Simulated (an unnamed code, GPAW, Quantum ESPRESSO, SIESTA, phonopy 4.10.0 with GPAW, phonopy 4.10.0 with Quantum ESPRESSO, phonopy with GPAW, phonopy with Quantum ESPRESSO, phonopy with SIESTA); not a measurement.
# ZnSe (Stilleite): modes at Γ in several programs

Is this structure of ZnSe (Stilleite) stable at the zone centre, and do the programs agree?

Main program and level: Quantum ESPRESSO 7.5; DFT LDA, plane waves, GBRV ultrasoft pseudopotentials (first level).

Report form: the programs' logs are mostly left out.

## (1) The starting structure

Symmetry: F-43m, No. 216, cubic system. The conventional cell has a = 5.668 Å, b = 5.668 Å, c = 5.668 Å, α = 90.00°, β = 90.00°, γ = 90.00°. Nearest to Zn lie 4 Se at 2.45 Å. Se has 4 Zn at 2.45 Å nearest. Farther neighbours and most contacts between anions are not listed.

## (2) A probe with smearing

A cheap run with smearing and empty bands tells whether the crystal has a gap, which sets the smearing width and the k meshes later on.

This step: DFT LDA, scalar-relativistic, plane waves, PAW; PAW set soft_1 (unnamed code).

Input file input.yaml:

```yaml
crystal:
  lattice:
    - [0.0, 2.8338, 2.8338]
    - [2.8338, 0.0, 2.8338]
    - [2.8338, 2.8338, 0.0]
  atoms:
    - { symbol: Zn, position: [0.0, 0.0, 0.0] }
    - { symbol: Se, position: [0.25, 0.25, 0.25] }
kpoints:
  mp_grid: { grid: [6, 6, 6] }
hamiltonian:
  xc: lda
  pseudopotentials: { kind: paw, paw: { folder: soft_1 }, xc_functional: pbe }
scf:
  occupations: { method: gaussian, width: 0.1 }
output:
  forces: true
  stress: true
  eigenvalues: true
```

Launch:

```console
> dft run input.yaml --threads 4 --pin off --max-ram 9216MiB --backend cpu --events-out ev --progress --plain --runs-dir out
```

Run time: 1.8 s. Hardware: 4 threads of Intel Xeon at 2.50GHz (Skylake/Cascade Lake), shared host; peak memory 0.33 GiB.

Worked out from the results:

```
pressure          : -3.378 GPa
gap on the k-mesh : 1.026 eV
volume per atom   : 22.76 Å³
```

A gap of 1.0 eV opens on this mesh, so the crystal is taken as an insulator; the start stands at -3.4 GPa.

## (3) Relaxing the cell, Quantum ESPRESSO LDA

A level has its own equilibrium cell, which is sought here; levels that aren't relaxed below take the first one's cell. Plane waves with GBRV ultrasoft potentials: the basis doesn't move with the atoms and converges with the cutoff.

This step: DFT LDA, plane waves, GBRV ultrasoft pseudopotentials (Quantum ESPRESSO 7.5).

Input file relax.py:

```python
import os
import numpy as np
from ase.io import read, write
from ase.calculators.espresso import Espresso, EspressoProfile
from ase.constraints import FixSymmetry
from ase.optimize import BFGS
from ase.filters import FrechetCellFilter

def calculator(label):
    return Espresso(profile=EspressoProfile(command='mpirun -n 4 pw.x -nk 4', pseudo_dir=os.path.abspath('pseudo')), directory=label,
                    pseudopotentials={'Zn': 'Zn.upf', 'Se': 'Se.upf'}, kpts=(8, 8, 8),
                    input_data=dict(ecutwfc=61.0, ecutrho=366.0, occupations='smearing', smearing='gaussian', degauss=0.002, conv_thr=1e-10,
                                    mixing_beta=0.7, electron_maxstep=200, tprnfor=True, tstress=True))

atoms = read('POSCAR')
atoms.set_constraint(FixSymmetry(atoms, symprec=1e-3))
atoms.calc = calculator('relax')
opt = BFGS(FrechetCellFilter(atoms), trajectory='relax.traj')
if not opt.run(fmax=0.002, steps=80):
    raise RuntimeError('relaxation not converged')
print('cell', atoms.cell.cellpar().round(4), 'volume per atom', round(atoms.get_volume() / len(atoms), 4))
```

Input file POSCAR:

```
Zn Se
 1.0000000000000000
     0.0000000000000000    2.8338000000000001    2.8338000000000001
     2.8338000000000001    0.0000000000000000    2.8338000000000001
     2.8338000000000001    2.8338000000000001    0.0000000000000000
 Zn  Se 
   1   1
Direct
  0.0000000000000000  0.0000000000000000 -0.0000000000000000
  0.2500000000000000  0.2500000000000000  0.2500000000000000
```

Launch:

```console
> python relax.py
```

Hardware: 4 MPI ranks.

The steps of the relaxation:

| step | energy less that of the first step (eV) | volume (Å³) |
| --- | --- | --- |
| 1 | 0.0000 | 45.51 |
| 2 | -0.0083 | 45.06 |
| 3 | -0.0239 | 43.11 |
| 4 | -0.0240 | 43.23 |

| conventional cell, symmetrised | before | after | change |
| --- | --- | --- | --- |
| a (Å) | 5.668 | 5.571 | -1.7 % |
| b (Å) | 5.668 | 5.571 | -1.7 % |
| c (Å) | 5.668 | 5.571 | -1.7 % |
| volume (Å³/atom) | 22.76 | 21.62 | -5.0 % |

Final coordinates:

```cif
data_structure
_symmetry_space_group_name_H-M 'P 1'
_symmetry_Int_Tables_number 1
_cell_length_a 3.9396
_cell_length_b 3.9396
_cell_length_c 3.9396
_cell_angle_alpha 60.000
_cell_angle_beta 60.000
_cell_angle_gamma 60.000
_cell_volume 43.23
loop_
_atom_site_label
_atom_site_type_symbol
_atom_site_fract_x
_atom_site_fract_y
_atom_site_fract_z
_atom_site_occupancy
Zn1 Zn 0.00000 0.00000 0.00000 1
Se2 Se 0.25000 0.25000 0.25000 1
```

Worked out from the results:

| Property | Result |
| --- | --- |
| volume per atom | 21.62 Å³ |

The cutoff is raised for this step, since the stress converges more slowly than the forces and a low one would shrink the cell.

## (4) Forces on displaced atoms, Quantum ESPRESSO LDA (own cell)

At the zone centre all cells move alike, so single atoms of the unit cell are moved, by 0.02 Å along the few directions that symmetry leaves unlike.

Input file forces.py:

```python
import os
import numpy as np
from ase.io import read, write
from ase.calculators.espresso import Espresso, EspressoProfile
from glob import glob

def calculator(label):
    return Espresso(profile=EspressoProfile(command='mpirun -n 4 pw.x -nk 4', pseudo_dir=os.path.abspath('pseudo')), directory=label,
                    pseudopotentials={'Zn': 'Zn.upf', 'Se': 'Se.upf'}, kpts=(8, 8, 8),
                    input_data=dict(ecutwfc=45.0, ecutrho=270.0, occupations='smearing', smearing='gaussian', degauss=0.002, conv_thr=1e-10,
                                    mixing_beta=0.7, electron_maxstep=200, tprnfor=True, tstress=False))

forces = []
for name in sorted(glob('POSCAR-*')):
    atoms = read(name, format='vasp')
    atoms.calc = calculator(name.replace('POSCAR', 'disp'))
    forces.append(atoms.get_forces())
    print(name, 'energy', round(atoms.get_potential_energy(), 6), 'eV  largest force', round(float(abs(forces[-1]).max()), 5), 'eV/A', flush=True)
np.save('forces.npy', np.array(forces))
```

Input file POSCAR:

```
Zn Se
 1.0000000000000000
     0.0000000000000000    2.7856995999999996    2.7856995999999992
     2.7856995999999996    0.0000000000000000    2.7856995999999992
     2.7856995999999996    2.7856995999999996    0.0000000000000000
 Zn  Se 
   1   1
Direct
  0.0000000000000000  0.0000000000000000 -0.0000000000000000
  0.2500000000000000  0.2500000000000000  0.2500000000000000
```

Input file displace.py:

```python
import phonopy
from phonopy.interface.calculator import read_crystal_structure, write_supercells_with_displacements

cell, info = read_crystal_structure('POSCAR', interface_mode='vasp')
ph = phonopy.Phonopy(cell, supercell_matrix=[1, 1, 1], primitive_matrix='P')
ph.generate_displacements(distance=0.02)
write_supercells_with_displacements('vasp', ph.supercell, ph.supercells_with_displacements)
ph.save('phonopy_disp.yaml')
print(len(ph.supercells_with_displacements), 'displaced supercells of', len(ph.supercell), 'atoms')
```

Launch:

```console
> python displace.py
> python forces.py
```

Hardware: 4 MPI ranks.

The largest force component is 0.089 eV/Å. The forces are taken at 45 Ry, well under the cutoff of the relaxation, so they carry a larger basis error.

## (5) Force constants by phonopy, Quantum ESPRESSO LDA (own cell)

Forces over shifts give the constants, symmetry fills in the rest, and the drift of the forces is removed so that the acoustic modes vanish at Γ.

Input file phonons.py:

```python
import numpy as np
import phonopy

ph = phonopy.load('phonopy_disp.yaml', produce_fc=False, is_nac=False)
f = np.load('forces.npy')
ph.forces = f - f.mean(axis=1, keepdims=True)
ph.produce_force_constants()
ph.symmetrize_force_constants()
ph.run_qpoints([[0, 0, 0]])
print('THz', np.round(ph.qpoints.frequencies[0], 3))
ph.set_irreps([0, 0, 0], degeneracy_tolerance=0.05)
ph.show_irreps()
```

Launch:

```console
> python phonons.py
```

Numbers from this step:

```yaml
highest_optical_zone_centre_mode_no_lo_to_term: 218.2 cm⁻¹
lowest_optical_zone_centre_mode: 218.2 cm⁻¹
```

No LO-TO term; unit eigenvectors of the mass-weighted matrix. Modes at Γ, with each element's share of the kinetic energy:

| mode | frequency (cm⁻¹) | symmetry | Zn % | Se % |
| --- | --- | --- | --- | --- |
| 1 | 0.0 | T2 | 45 | 55 |
| 2 | 0.0 | T2 | 45 | 55 |
| 3 | 0.0 | T2 | 45 | 55 |
| 4 | 218.2 | T2 | 55 | 45 |
| 5 | 218.2 | T2 | 55 | 45 |
| 6 | 218.2 | T2 | 55 | 45 |

Displacements in mode 6 (218.2 cm⁻¹), the largest set to 1:
```
Zn1  0.00  1.00  0.00
Se2  0.00 -0.83  0.00
```

The lowest optical mode at Γ lies at 218 cm⁻¹.

## (6) The level's own cell, GPAW LDA

A level has its own equilibrium cell, which is sought here; levels that aren't relaxed below take the first one's cell. Plane waves don't move with the atoms and converge with the cutoff; the PAW setups add fixed atomic parts.

This step: DFT LDA, scalar-relativistic, plane waves, GPAW PAW setups (GPAW 26.7.0).

Input file relax.py:

```python
import os
import numpy as np
from ase.io import read, write
from gpaw import GPAW, PW, FermiDirac
from ase.constraints import FixSymmetry
from ase.optimize import BFGS
from ase.filters import FrechetCellFilter

def calculator(label):
    return GPAW(mode=PW(650), xc='LDA', kpts={'size': (8, 8, 8), 'gamma': True}, occupations=FermiDirac(0.01),
                convergence={'forces': 1e-4, 'density': 1e-7}, maxiter=200, txt=label + '.txt')

atoms = read('POSCAR')
atoms.set_constraint(FixSymmetry(atoms, symprec=1e-3))
atoms.calc = calculator('relax')
opt = BFGS(FrechetCellFilter(atoms), trajectory='relax.traj')
if not opt.run(fmax=0.002, steps=80):
    raise RuntimeError('relaxation not converged')
print('cell', atoms.cell.cellpar().round(4), 'volume per atom', round(atoms.get_volume() / len(atoms), 4))
```

POSCAR is that of step 4.

Launch:

```console
> mpirun -n 4 gpaw python relax.py
```

The steps of the relaxation:

| step | energy less that of the first step (eV) | volume (Å³) |
| --- | --- | --- |
| 1 | 0.0000 | 43.23 |
| 2 | -0.0001 | 43.18 |
| 3 | -0.0003 | 42.99 |

| conventional cell, symmetrised | before | after | change |
| --- | --- | --- | --- |
| a (Å) | 5.571 | 5.561 | -0.2 % |
| b (Å) | 5.571 | 5.561 | -0.2 % |
| c (Å) | 5.571 | 5.561 | -0.2 % |
| volume (Å³/atom) | 21.62 | 21.49 | -0.6 % |

Final coordinates:

```
CELL_PARAMETERS angstrom
0.00000 2.78037 2.78037
2.78037 0.00000 2.78037
2.78037 2.78037 0.00000
ATOMIC_POSITIONS crystal
Zn 0.00000 0.00000 0.00000
Se 0.25000 0.25000 0.25000
```

Numbers from this step:

| Property | Result |
| --- | --- |
| volume per atom | 21.49 Å³ |

Its volume is 0.6 % below that of the first level. The cutoff is raised for this step, since the stress converges more slowly than the forces and a low one would shrink the cell.

## (7) Forces on displaced atoms, GPAW LDA (own cell)

Input file forces.py:

```python
import os
import numpy as np
from ase.io import read, write
from gpaw import GPAW, PW, FermiDirac
from glob import glob
from ase.parallel import parprint, world

def calculator(label):
    return GPAW(mode=PW(600), xc='LDA', kpts={'size': (8, 8, 8), 'gamma': True}, occupations=FermiDirac(0.01),
                convergence={'forces': 1e-4, 'density': 1e-7}, maxiter=200, txt=label + '.txt')

forces = []
for name in sorted(glob('POSCAR-*')):
    atoms = read(name, format='vasp')
    atoms.calc = calculator(name.replace('POSCAR', 'disp'))
    forces.append(atoms.get_forces())
    parprint(name, 'energy', round(atoms.get_potential_energy(), 6), 'eV  largest force', round(float(abs(forces[-1]).max()), 5), 'eV/A', flush=True)
if world.rank == 0:
    np.save('forces.npy', np.array(forces))
```

Input file POSCAR:

```
Zn Se
 1.0000000000000000
     0.0000000000000000    2.7803699999999987    2.7803700000000009
     2.7803700000000000    0.0000000000000000    2.7803700000000000
     2.7803700000000000    2.7803699999999982    0.0000000000000000
 Zn  Se 
   1   1
Direct
  0.0000000000000000  0.0000000000000000  0.0000000000000000
  0.2500000000000001  0.2499999999999999  0.2500000000000001
```

displace.py is that of step 4.

Launch:

```console
> python displace.py
> mpirun -n 4 gpaw python forces.py
```

Worked out from the results:

```
net force left over, by displaced cell : 0, 0 eV/Å
```

The largest force component is 0.089 eV/Å.

## (8) From forces to phonons, GPAW LDA (own cell)

phonons.py is that of step 5.

Launch:

```console
> python phonons.py
```

Numbers from this step:

| Property | Result |
| --- | --- |
| highest optical zone-centre mode (no LO-TO term) | 218.7 cm⁻¹ |
| lowest optical zone-centre mode | 218.7 cm⁻¹ |

No LO-TO term; unit eigenvectors of the mass-weighted matrix. Modes at Γ, with each element's share of the kinetic energy:

| mode | frequency (cm⁻¹) | symmetry | Zn % | Se % |
| --- | --- | --- | --- | --- |
| 1 | 0.0 | T2 | 45 | 55 |
| 2 | 0.0 | T2 | 45 | 55 |
| 3 | 0.0 | T2 | 45 | 55 |
| 4 | 218.7 | T2 | 55 | 45 |
| 5 | 218.7 | T2 | 55 | 45 |
| 6 | 218.7 | T2 | 55 | 45 |

The highest optical mode goes from 218.2 cm⁻¹ in the first level to 218.7 cm⁻¹, in a cell 0.6 % smaller.

## (9) Side by side: Quantum ESPRESSO LDA GBRV ultrasoft 45 (own cell) and GPAW LDA 600 (own cell)

Modes are matched by rank at each shared wavevector, so modes of unlike symmetry can be paired where their order differs.

Worked out from the results:

| Quantity | Value |
| --- | --- |
| root-mean-square difference | 0.47 cm⁻¹ |
| largest difference | 0.47 cm⁻¹ |

Mode numbers are those of the first run; the acoustic modes at Γ are left out. Frequencies side by side, by row:

| q (reciprocal lattice) | mode | Quantum ESPRESSO LDA GBRV ultrasoft 45 (own cell) (cm⁻¹) | GPAW LDA 600 (own cell) (cm⁻¹) |
| --- | --- | --- | --- |
| 0 0 0 | 4 | 218.2 | 218.7 |
| 0 0 0 | 5 | 218.2 | 218.7 |
| 0 0 0 | 6 | 218.2 | 218.7 |

The largest difference on the solved modes is 0.47 cm⁻¹, 0.22 % of the first level's highest frequency.

## (10) The level's own cell, SIESTA LDA DZP

A level has its own equilibrium cell, which is sought here; levels that aren't relaxed below take the first one's cell. Strictly confined atomic orbitals (DZP) keep the basis small; forces then carry an error of the basis and a ripple from the real-space grid.

This step: DFT LDA, numerical atomic orbitals (DZP), PseudoDojo norm-conserving pseudopotentials converted to PSML (SIESTA 5.4.2).

Input file relax.py:

```python
import os
import numpy as np
from ase.io import read, write
from ase.units import Rydberg
from ase.calculators.siesta import Siesta
from ase.calculators.siesta.parameters import Species
from ase.constraints import FixSymmetry
from ase.optimize import BFGS
from ase.filters import FrechetCellFilter

def calculator(label):
    return Siesta(label='siesta', directory=label, command='mpirun -n 4 siesta < PREFIX.fdf > PREFIX.out', xc='PW92', basis_set='DZP',
                  energy_shift=0.005 * Rydberg, mesh_cutoff=800 * Rydberg, spin='non-polarized', pseudo_path=os.path.abspath('pseudo'), symlink_pseudos=True,
                  species=[Species(symbol=e, basis_set='DZP', pseudopotential=e + '.psml') for e in ['Zn', 'Se']],
                  fdf_arguments={'kgrid.MonkhorstPack': ['8 0 0 0.0', '0 8 0 0.0', '0 0 8 0.0'], 'SCF.DM.Tolerance': 1e-6, 'MaxSCFIterations': 200, 'SCF.MustConverge': True,
                                 'ElectronicTemperature': '0.01 eV', 'SCF.Mixer.Weight': 0.2, 'SCF.Mixer.History': 8, 'Diag.ParallelOverK': True,
                                 'Grid.CellSampling': ['0.5 0.5 0.0', '0.5 0.0 0.5', '0.0 0.5 0.5']})

atoms = read('POSCAR')
atoms.set_constraint(FixSymmetry(atoms, symprec=1e-3))
atoms.calc = calculator('relax')
opt = BFGS(FrechetCellFilter(atoms), trajectory='relax.traj')
if not opt.run(fmax=0.002, steps=80):
    raise RuntimeError('relaxation not converged')
print('cell', atoms.cell.cellpar().round(4), 'volume per atom', round(atoms.get_volume() / len(atoms), 4))
```

Input file POSCAR:

```
Zn Se
 1.0000000000000000
     0.0000000000000000    2.7856995999999996    2.7856995999999992
     2.7856995999999996    0.0000000000000000    2.7856995999999992
     2.7856995999999996    2.7856995999999996    0.0000000000000000
 Zn  Se 
   1   1
Direct
  0.0000000000000000  0.0000000000000000 -0.0000000000000000
  0.2500000000000000  0.2500000000000000  0.2500000000000000
```

Launch:

```console
> python relax.py
```

(Part 1 of 2 ends here.)

[Host names and launcher messages were left out of these logs when they were recorded.]

[Logs are printed without paths, hosts, clocks, repeated set-up lines and the standing remarks that a program may print on its own settings, such as how far it seeks lower states.]

[Hosts, paths, dates, database ids (printed as entryN), source tags and the programs' standing remarks are cut or masked in the printed files.]
